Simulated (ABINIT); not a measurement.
# InSe (P6_3/mmc): zone-centre phonons

Aim: the zone-centre modes of InSe (P6_3/mmc).

Program: ABINIT 10.8.3. Level of theory: DFT LDA, scalar-relativistic, plane waves, HGH norm-conserving pseudopotentials. Results are calculated unless marked as measured.

Report form: the programs' logs are mostly left out.

The database entry behind the starting cell differs from later determinations by our own check (c about 1.7 % long), so it need not match the best structure at ambient conditions.

**1. Starting point**

The structure is hexagonal, space group P6_3/mmc (No. 194). Conventional cell: a = 4.050 Å, b = 4.050 Å, c = 16.930 Å, α = 90.00°, β = 90.00°, γ = 120.00°. Nearest to In lie 3 Se at 2.52 Å. Nearest to Se lie 3 In at 2.52 Å. Farther neighbours and most contacts between anions are not listed.

Structure file:

```cif
data_structure
_symmetry_space_group_name_H-M 'P 1'
_symmetry_Int_Tables_number 1
_cell_length_a 4.0500
_cell_length_b 4.0500
_cell_length_c 16.9300
_cell_angle_alpha 90.000
_cell_angle_beta 90.000
_cell_angle_gamma 120.000
_cell_volume 240.49
loop_
_atom_site_label
_atom_site_type_symbol
_atom_site_fract_x
_atom_site_fract_y
_atom_site_fract_z
_atom_site_occupancy
In1 In 0.33333 0.66667 0.15700 1
In2 In 0.66667 0.33333 0.65700 1
In3 In 0.33333 0.66667 0.34300 1
In4 In 0.66667 0.33333 0.84300 1
Se5 Se 0.33333 0.66667 0.60200 1
Se6 Se 0.66667 0.33333 0.10200 1
Se7 Se 0.33333 0.66667 0.89800 1
Se8 Se 0.66667 0.33333 0.39800 1
```

**2. A first look**

A first run with smearing and empty bands tells whether the crystal has a gap, which decides between fixed occupations and smearing later on.

Input file probe.abi:

```
# ground state
tolvrs 1.0d-08
prtden 1
prtwf 1

# basis, mesh and filling
ecut 20.0
ixc 7
ngkpt 6 6 1
nshiftk 1
shiftk 0.0 0.0 0.0
istwfk *1
occopt 7
tsmear 0.005
nband 26
nstep 100
diemac 9.0
prtebands 0
prtgsr 0
useylm 1

# cell and atoms
acell 3*1.0 Angstrom
rprim 
    4.05 0.0 0.0
    -2.025 3.507402885 0.0
    0.0 0.0 16.93
ntypat 2
znucl 49 34
natom 8
typat 1 1 1 1 2 2 2 2
xred 
    1/3 2/3 0.1570000000
    2/3 1/3 0.6570000000
    1/3 2/3 0.3430000000
    2/3 1/3 0.8430000000
    1/3 2/3 0.6020000000
    2/3 1/3 0.1020000000
    1/3 2/3 0.8980000000
    2/3 1/3 0.3980000000
pp_dirpath "./pseudo"
pseudos "In.hgh, Se.hgh"
```

Launch:

```console
OMP_NUM_THREADS=1 mpirun -n 7 abinit probe.abi > probe.log
```

Elapsed: 8.9 s, on 7 MPI ranks of Arm Neoverse V1, shared host.

Read from the output:

```yaml
volume_per_atom: 30.06 Å³
pressure: 0.03331 GPa
gap_on_the_k_mesh: 0 eV
```

No gap opens on this mesh, so smearing is kept; the printed pressure holds the stress of the finite basis too.

**3. Relaxation**

The harmonic expansion needs vanishing forces, and a free crystal bears no stress, so cell and atoms are brought to rest. Stress is more sensitive to the basis than forces are: the last 3 Ha under the cutoff are smoothed with ecutsm, and the cutoff is raised above that of the later runs.

Input file relax.abi:

```
# relaxation
ionmov 2
optcell 2
dilatmx 1.08
ntime 40
tolmxf 1.0d-05
tolvrs 1.0d-14
prtwf 0
prtden 0
chksymtnons 0

# basis, mesh and filling
ecut 26.0
ecutsm 3.0
ixc 7
ngkpt 6 6 2
nshiftk 1
shiftk 0.0 0.0 0.0
istwfk *1
occopt 7
tsmear 0.01
nband 26
nstep 100
diemac 1000000.0
prtebands 0
prtgsr 0
useylm 1

# cell and atoms
acell 3*1.0 Angstrom
rprim 
    4.05 0.0 0.0
    -2.025 3.507402885 0.0
    0.0 0.0 16.93
ntypat 2
znucl 49 34
natom 8
typat 1 1 1 1 2 2 2 2
xred 
    1/3 2/3 0.1570000000
    2/3 1/3 0.6570000000
    1/3 2/3 0.3430000000
    2/3 1/3 0.8430000000
    1/3 2/3 0.6020000000
    2/3 1/3 0.1020000000
    1/3 2/3 0.8980000000
    2/3 1/3 0.3980000000
pp_dirpath "./pseudo"
pseudos "In.hgh, Se.hgh"
```

Launch:

```console
OMP_NUM_THREADS=1 mpirun -n 14 abinit relax.abi > relax.log
```

It took 6.1 min on 14 MPI ranks.

Relaxation path:

```
step  energy less that of the first step (eV)  largest force (eV/Å)  volume (Å³)
   1                                   0.0000                2.3844       240.49
   2                                  -0.3087                2.1417       241.02
   3                                  -1.1959                0.4117       240.43
   4                                  -1.2794                0.1956       238.46
   5                                  -1.3445                0.3017       234.81
   6                                  -1.4755                0.3400       221.25
   7                                  -1.4872                0.2589       220.39
   8                                  -1.4966                0.1707       220.05
   9                                  -1.5096                0.2253       219.48
  10                                  -1.5204                0.1863       218.90
  11                                  -1.5239                0.0751       218.73
  12                                  -1.5244                0.0206       218.75
  13                                  -1.5245                0.0250       218.74
  14                                  -1.5247                0.0368       218.65
  15                                  -1.5252                0.0471       218.38
  16                                  -1.5261                0.0576       217.75
  17                                  -1.5269                0.0487       217.07
  18                                  -1.5272                0.0192       216.79
  19                                  -1.5272                0.0016       216.81
  20                                  -1.5272                0.0001       216.83
```

```
conventional cell, symmetrised  before   after  change
                         a (Å)   4.050   3.917  -3.3 %
                         b (Å)   4.050   3.917  -3.3 %
                         c (Å)  16.930  16.316  -3.6 %
              volume (Å³/atom)   30.06   27.10  -9.8 %
```

The atoms that moved most (Å, as changes of fractional coordinates times the final cell):

```
atom     dx     dy      dz  length
 In2  0.000  0.000   0.184   0.184
 In3  0.000  0.000  -0.184   0.184
 In4  0.000  0.000  -0.184   0.184
 In1  0.000  0.000   0.184   0.184
 Se8  0.000  0.000   0.156   0.156
 Se7  0.000  0.000   0.156   0.156
 Se5  0.000  0.000  -0.156   0.156
 Se6  0.000  0.000  -0.156   0.156
```

The relaxed structure:

```
In Se
1.0
     3.91729    0.00000    0.00000
    -1.95864    3.39247    0.00000
     0.00000    0.00000   16.31623
In Se
4 4
Direct
  0.33333 0.66667 0.16828
  0.66667 0.33333 0.66828
  0.33333 0.66667 0.33172
  0.66667 0.33333 0.83172
  0.33333 0.66667 0.59245
  0.66667 0.33333 0.09245
  0.33333 0.66667 0.90755
  0.66667 0.33333 0.40755
```

This step gave:

- volume per atom: 27.10 Å³
- pressure: -7.99e-5 GPa
- gap on the k-mesh: 0.6376 eV

The volume changes by -9.8 % in this run and stands -9.8 % from the first cell.

**4. Self-consistent run for the response**

First-order wavefunctions inherit every error of the ground state, hence the very tight tolvrs. Smearing stays on, as the first look found no gap above 0.3 eV.

Input file gs.abi:

```
# ground state
tolvrs 1.0d-16
prtden 1
prtwf 1

# basis, mesh and filling
ecut 20.0
ixc 7
ngkpt 6 6 2
nshiftk 1
shiftk 0.0 0.0 0.0
istwfk *1
occopt 7
tsmear 0.01
nband 26
nstep 100
diemac 1000000.0
prtebands 0
prtgsr 0
useylm 1

# cell and atoms
acell 3*1.0 Angstrom
rprim 
    3.917288722 0.0 0.0
    -1.958644361 3.392471548 0.0
    0.0 0.0 16.31622544
ntypat 2
znucl 49 34
natom 8
typat 1 1 1 1 2 2 2 2
xred 
    1/3 2/3 0.1682762664
    2/3 1/3 0.6682762664
    1/3 2/3 0.3317237336
    2/3 1/3 0.8317237336
    1/3 2/3 0.5924507438
    2/3 1/3 0.0924507438
    1/3 2/3 0.9075492562
    2/3 1/3 0.4075492562
pp_dirpath "./pseudo"
pseudos "In.hgh, Se.hgh"
```

Launch:

```console
OMP_NUM_THREADS=1 mpirun -n 14 abinit gs.abi > gs.log
```

Elapsed: 12 s, on 14 MPI ranks.

This step gave:

| Item | Value |
| --- | --- |
| pressure | -0.7656 GPa |
| gap on the k-mesh | 0.6348 eV |

The cell stands at -0.77 GPa: the relaxation ran with a smoothed and higher cutoff, and the difference is a stress of the finite basis.

**5. Zone-centre response**

At q = 0 one unit cell holds all displacements. The response is solved for single atoms along the cell's directions, and symmetry skips those that follow from others. The crystal is treated as a metal, which screens a static field, so no field response is asked.

Input file dfpt_gamma.abi:

```

# common to the responses
getwfk_filepath "gso_WFK"
kptopt 2
nqpt 1
qpt 0.0 0.0 0.0
asr 0
chneut 0

# displacements
rfphon 1
rfatpol 1 8
rfdir 1 1 1
tolvrs 1.0d-10
prtwf 0

# basis, mesh and filling
ecut 20.0
ixc 7
ngkpt 6 6 2
nshiftk 1
shiftk 0.0 0.0 0.0
istwfk *1
occopt 7
tsmear 0.01
nband 26
nstep 100
diemac 1000000.0
prtebands 0
prtgsr 0
useylm 1

# cell and atoms
acell 3*1.0 Angstrom
rprim 
    3.917288722 0.0 0.0
    -1.958644361 3.392471548 0.0
    0.0 0.0 16.31622544
ntypat 2
znucl 49 34
natom 8
typat 1 1 1 1 2 2 2 2
xred 
    1/3 2/3 0.1682762664
    2/3 1/3 0.6682762664
    1/3 2/3 0.3317237336
    2/3 1/3 0.8317237336
    1/3 2/3 0.5924507438
    2/3 1/3 0.0924507438
    1/3 2/3 0.9075492562
    2/3 1/3 0.4075492562
pp_dirpath "./pseudo"
pseudos "In.hgh, Se.hgh"
```

Launch:

```console
OMP_NUM_THREADS=1 mpirun -n 16 abinit dfpt_gamma.abi > dfpt_gamma.log
```

Run time: 89 s. Hardware: 16 MPI ranks; 24 min of CPU time.

Numbers from this step:

```
largest acoustic frequency at the zone centre before the sum rule : 2.43 cm⁻¹
highest optical zone-centre mode (no LO-TO term)                  : 234.0 cm⁻¹
lowest optical zone-centre mode                                   : 17 cm⁻¹
```

The acoustic modes at Γ come out as far as 2.4 cm⁻¹ from zero, where they should vanish, a small numerical error.

**6. Modes with the sum rule**

anaddb reads the merged derivatives and imposes the acoustic sum rule.

Input file anaddb.abi:

```
ddb_filepath "gamma_DDB"
output_file "anaddb.abo"
outdata_prefix "anaddb"
asr 1
chneut 1
enunit 2
eivec 1
nph1l 1
qph1l 0.0 0.0 0.0 1.0
```

Input file mrgddb.in:

```
gamma_DDB
merged
2
dfpt_gammao_DDB
gso_DDB
```

Launch:

```console
mrgddb < mrgddb.in > mrgddb.log
OMP_NUM_THREADS=1 anaddb anaddb.abi > anaddb.log
```

Elapsed: 0.51 s, on 1 thread.

This step gave:

- lowest optical zone-centre mode: 16.83 cm⁻¹

No LO-TO term; unit eigenvectors of the mass-weighted matrix, from anaddb's displacements. Modes at Γ, with each element's share of the kinetic energy:

```
mode  frequency (cm⁻¹)  In %  Se %
   1               0.0    59    41
   2               0.0    59    41
   3               0.0    59    41
   4              16.8    60    40
   5              16.8    60    40
   6              34.0    61    39
   7              41.1    61    39
   8              41.1    61    39
   9              43.6    61    39
  10              43.6    61    39
  11             108.7    30    70
  12             114.4    31    69
  13             173.7    39    61
  14             173.7    39    61
  15             173.7    39    61
  16             173.7    39    61
  17             177.2    41    59
  18             177.2    41    59
  19             177.2    40    60
  20             177.2    40    60
  21             195.2    41    59
  22             204.0    39    61
  23             232.9    69    31
  24             234.0    70    30
```

Displacements in mode 4 (16.8 cm⁻¹), the largest set to 1:
```
In1  0.00 -1.00  0.00
In2  0.00  1.00  0.00
In3  0.00 -1.00  0.00
In4  0.00  1.00  0.00
Se5  0.00  0.99  0.00
Se6  0.00 -0.99  0.00
Se7  0.00  0.99  0.00
Se8  0.00 -0.99  0.00
```

Displacements in mode 13 (173.7 cm⁻¹), the largest set to 1:
```
In1  0.00 -0.66  0.00
In2  0.00 -0.66  0.00
In3  0.00  0.66  0.00
In4  0.00  0.66  0.00
Se5  0.00  1.00  0.00
Se6  0.00  1.00  0.00
Se7  0.00 -1.00  0.00
Se8  0.00 -1.00  0.00
```

The rule moves no optical mode by more than 0.2 cm⁻¹.

**7. What came out**

```yaml
space_group_after_relaxation: P6_3/mmc
volume_per_atom: 27.1 Å³
gap_on_the_k_mesh: 0.635 eV
highest_optical_zone_centre_mode_no_lo_to_term: 234.0 cm⁻¹
lowest_optical_zone_centre_mode: 16.8 cm⁻¹
imaginary_optical_modes_at_the_zone_centre_no_q_mesh_in_this_session: none
```

In words: At the LDA level the optical modes of InSe (P6_3/mmc) at the zone centre run from 17 to 234 cm⁻¹. The base run prints -0.77 GPa, mostly the error of a finite basis; the relaxation, with a smoothed and higher cutoff, had brought the cell to rest. A gap of 0.63 eV stands on the final mesh although smearing was kept, so ε∞, Born charges and the LO-TO term are missing. These are harmonic frequencies at zero temperature: anharmonic shifts and linewidths and thermal expansion are left out. The HGH files keep few electrons and have no core correction, which is cheap but rough for In. In a metal the frequencies hang on the k mesh and the smearing, most of all near Kohn anomalies. The relaxed cell is 10 % smaller in volume than the measured one, and all results belong to that cell.

[Host names and launcher messages were left out of these logs when they were recorded.]

[Logs are printed without paths, hosts, clocks, repeated set-up lines and the standing remarks that a program may print on its own settings, such as how far it seeks lower states.]

[Hosts, paths, dates, database ids (printed as entryN), source tags and the programs' standing remarks are cut or masked in the printed files.]
